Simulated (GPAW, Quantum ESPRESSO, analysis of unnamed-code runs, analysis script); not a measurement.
Records of electronic-structure calculations.

**Where Si_Al puts its levels in Al2O3 (R-3c) (GPAW)**

The cell holds 80 atoms: 31 Al, 1 Si and 48 O. Cell: a = 10.292 Å, b = 10.292 Å, c = 10.292 Å, α = 55.4°, β = 55.4°, γ = 55.4°. It derives from Al2O3 (space group R-3c). Nearest the centre at fractional (0.426, 0.426, 0.426): Si2 at 0.05 Å, O26 at 1.76 Å, O49 at 1.76 Å, O20 at 1.77 Å, O47 at 1.92 Å, O25 at 1.92 Å, O18 at 1.92 Å, Al1 at 2.71 Å.

| Item | Value |
| --- | --- |
| method | GPAW plane-wave PAW DFT, PBEsol; relaxation of all atoms of a defect supercell (and 2 further levels or steps) |
| program | GPAW 26.7.0 and analysis script |
| settings of one run | k points one point (1/4, 1/4, 1/4), mode pw, nbands 201, convergence density: 1e-05, forces: 0.001, cutoff 550 eV, ecut scale 550, cell from relaxed with Quantum ESPRESSO at this level in an earlier run |
| cost | 2 runs, 10 min in all on 4 MPI ranks of Intel Xeon Platinum 8259CL at 2.50GHz (Skylake/Cascade Lake), shared host (the runs of this entry) |
| notes | What this leaves open: one k-point off the zone centre stands for the whole zone; PBEsol makes the gap too small and tends to spread out bound carriers. |
| gap of the host | 5.98 eV |
| formation energy at charge plus 1, Fermi level at the valence top, the exchanged atoms from their elements | -1.17 eV |

With GPAW, Si_Al has (+1/0) at 5.90 eV from the valence top, in doubt (see the remarks), in a gap of 5.98 eV (charges 0 to +1 were run). The largest correction, 0.246 eV at charge +1, is 0.227 eV from the point charge and 0.019 eV from the shift.

[Hosts, paths, dates, database ids (printed as entryN), source tags and the programs' standing remarks are cut or masked in the printed files.]

[This study's Quantum ESPRESSO runs used version 7.5.]
